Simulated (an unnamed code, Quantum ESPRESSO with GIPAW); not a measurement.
# CH4N2O: reducing one 1H shielding tensor by hand

A GIPAW calculation (PBEsol, plane-wave PAW, Quantum ESPRESSO with GIPAW in a patched development version; no macroscopic shape term) gives this shielding tensor, in ppm and Cartesian axes, for one H site of CH4N2O (atom 9; bound to N, H bond to N at 1.89 Å; site symmetry m):

```
      8.932        0.000        0.000
      0.000       25.689       10.340
      0.000       11.617       12.245
```

The cell is the P4/nmm form of a database entry, atoms relaxed, static and at 0 K.

To turn shieldings into shifts, lines fitted to measured solids are used. 1H: δ = (29.71 − σ) / 1.204, zero at TMS, fitted to 11 measured values, from Ca(BH4)2, Ca(OH)2, CsH2PO4, LiBH4, LiH, MgH2, NaH, NaOH and NH4H2PO4, with a scatter of 0.61 ppm r.m.s., with σ taken with the shape term of a sphere (6.8 ppm here). Kinds of site that fitted badly were split off after the misses were seen, so the scatter is that of the points kept.

**Task.** Find the isotropic shielding, the principal values, span and skew, and the reduced anisotropy and asymmetry, and turn them into shifts.

1. The isotropic value is a third of the trace: (8.932 + 25.689 + 12.245) / 3 = 15.62 ppm.

2. Line positions depend to first order on the symmetric part alone, (σ + σᵀ)/2. The antisymmetric part, at most 0.64 ppm here, drops out. Less the isotropic value, the symmetric part is

```
     -6.690        0.000        0.000
      0.000       10.067       10.978
      0.000       10.978       -3.377
```

3. For this traceless matrix D, let p = tr(D²)/6 = 66.43 and q = det(D)/2 = 516.9. With φ = arccos(q / p^(3/2)) / 3 = 5.77°, the eigenvalues are 2√p cos(φ + 120°·m): 16.22, -6.69 and -9.53. So σ11 = 6.09, σ22 = 8.93 and σ33 = 31.84 ppm.

4. Span Ω = σ33 − σ11 = 25.75 ppm. Skew κ = 3(σ_iso − σ22)/Ω = 0.78.

5. In the Haeberlen order, zz is the value farthest from σ_iso (31.84), yy the nearest (8.93). The reduced anisotropy is σ_zz − σ_iso = 16.22 ppm and η = (σ_yy − σ_xx)/(σ_zz − σ_iso) = 0.17.

6. On the shift scale δ = (29.71 − σ − 6.76) / 1.204: δ_iso = 6.08 ppm, δ11 = 14.00, δ22 = 11.64, δ33 = -7.39 ppm. From the shielding alone, a static powder pattern of a rigid site has its edges at δ11 and δ33 and its peak at δ22; dipolar couplings among these abundant spins would blur it. The line's scatter, 0.61 ppm, is the least error to expect on δ_iso. The slope was fitted to isotropic values, so its use on principal values is an assumption. The sphere's term is a rough estimate taken as isotropic; its anisotropy can move the principal values by a few ppm, most in hexagonal and trigonal cells, where this build's susceptibility is unreliable.

Wall times in the study that this comes from, which may hold more runs than are used here (PBEsol, H4CN2O, 16 atoms, k-mesh 4×4×3, cutoff 55 Ry), all on 4 MPI ranks of Arm Neoverse V2, shared host:

| program | run | wall time |
| --- | --- | --- |
| Quantum ESPRESSO's pw.x | SCF | 20 s |
| Quantum ESPRESSO's gipaw.x | NMR shieldings | 1.8 min |

Each time is that of one step. Some steps read the files of earlier runs, which need not all be listed here.

[Banner, clock, file and message-heading lines were taken out of the pw.x and gipaw.x logs.]

[Logs are printed without paths, hosts, clocks, repeated set-up lines and the standing remarks that a program may print on its own settings, such as how far it seeks lower states.]

[Hosts, paths, dates, database ids (printed as entryN), source tags and the programs' standing remarks are cut or masked in the printed files.]

[This study's Quantum ESPRESSO runs used a patched development version (8.0dev).]
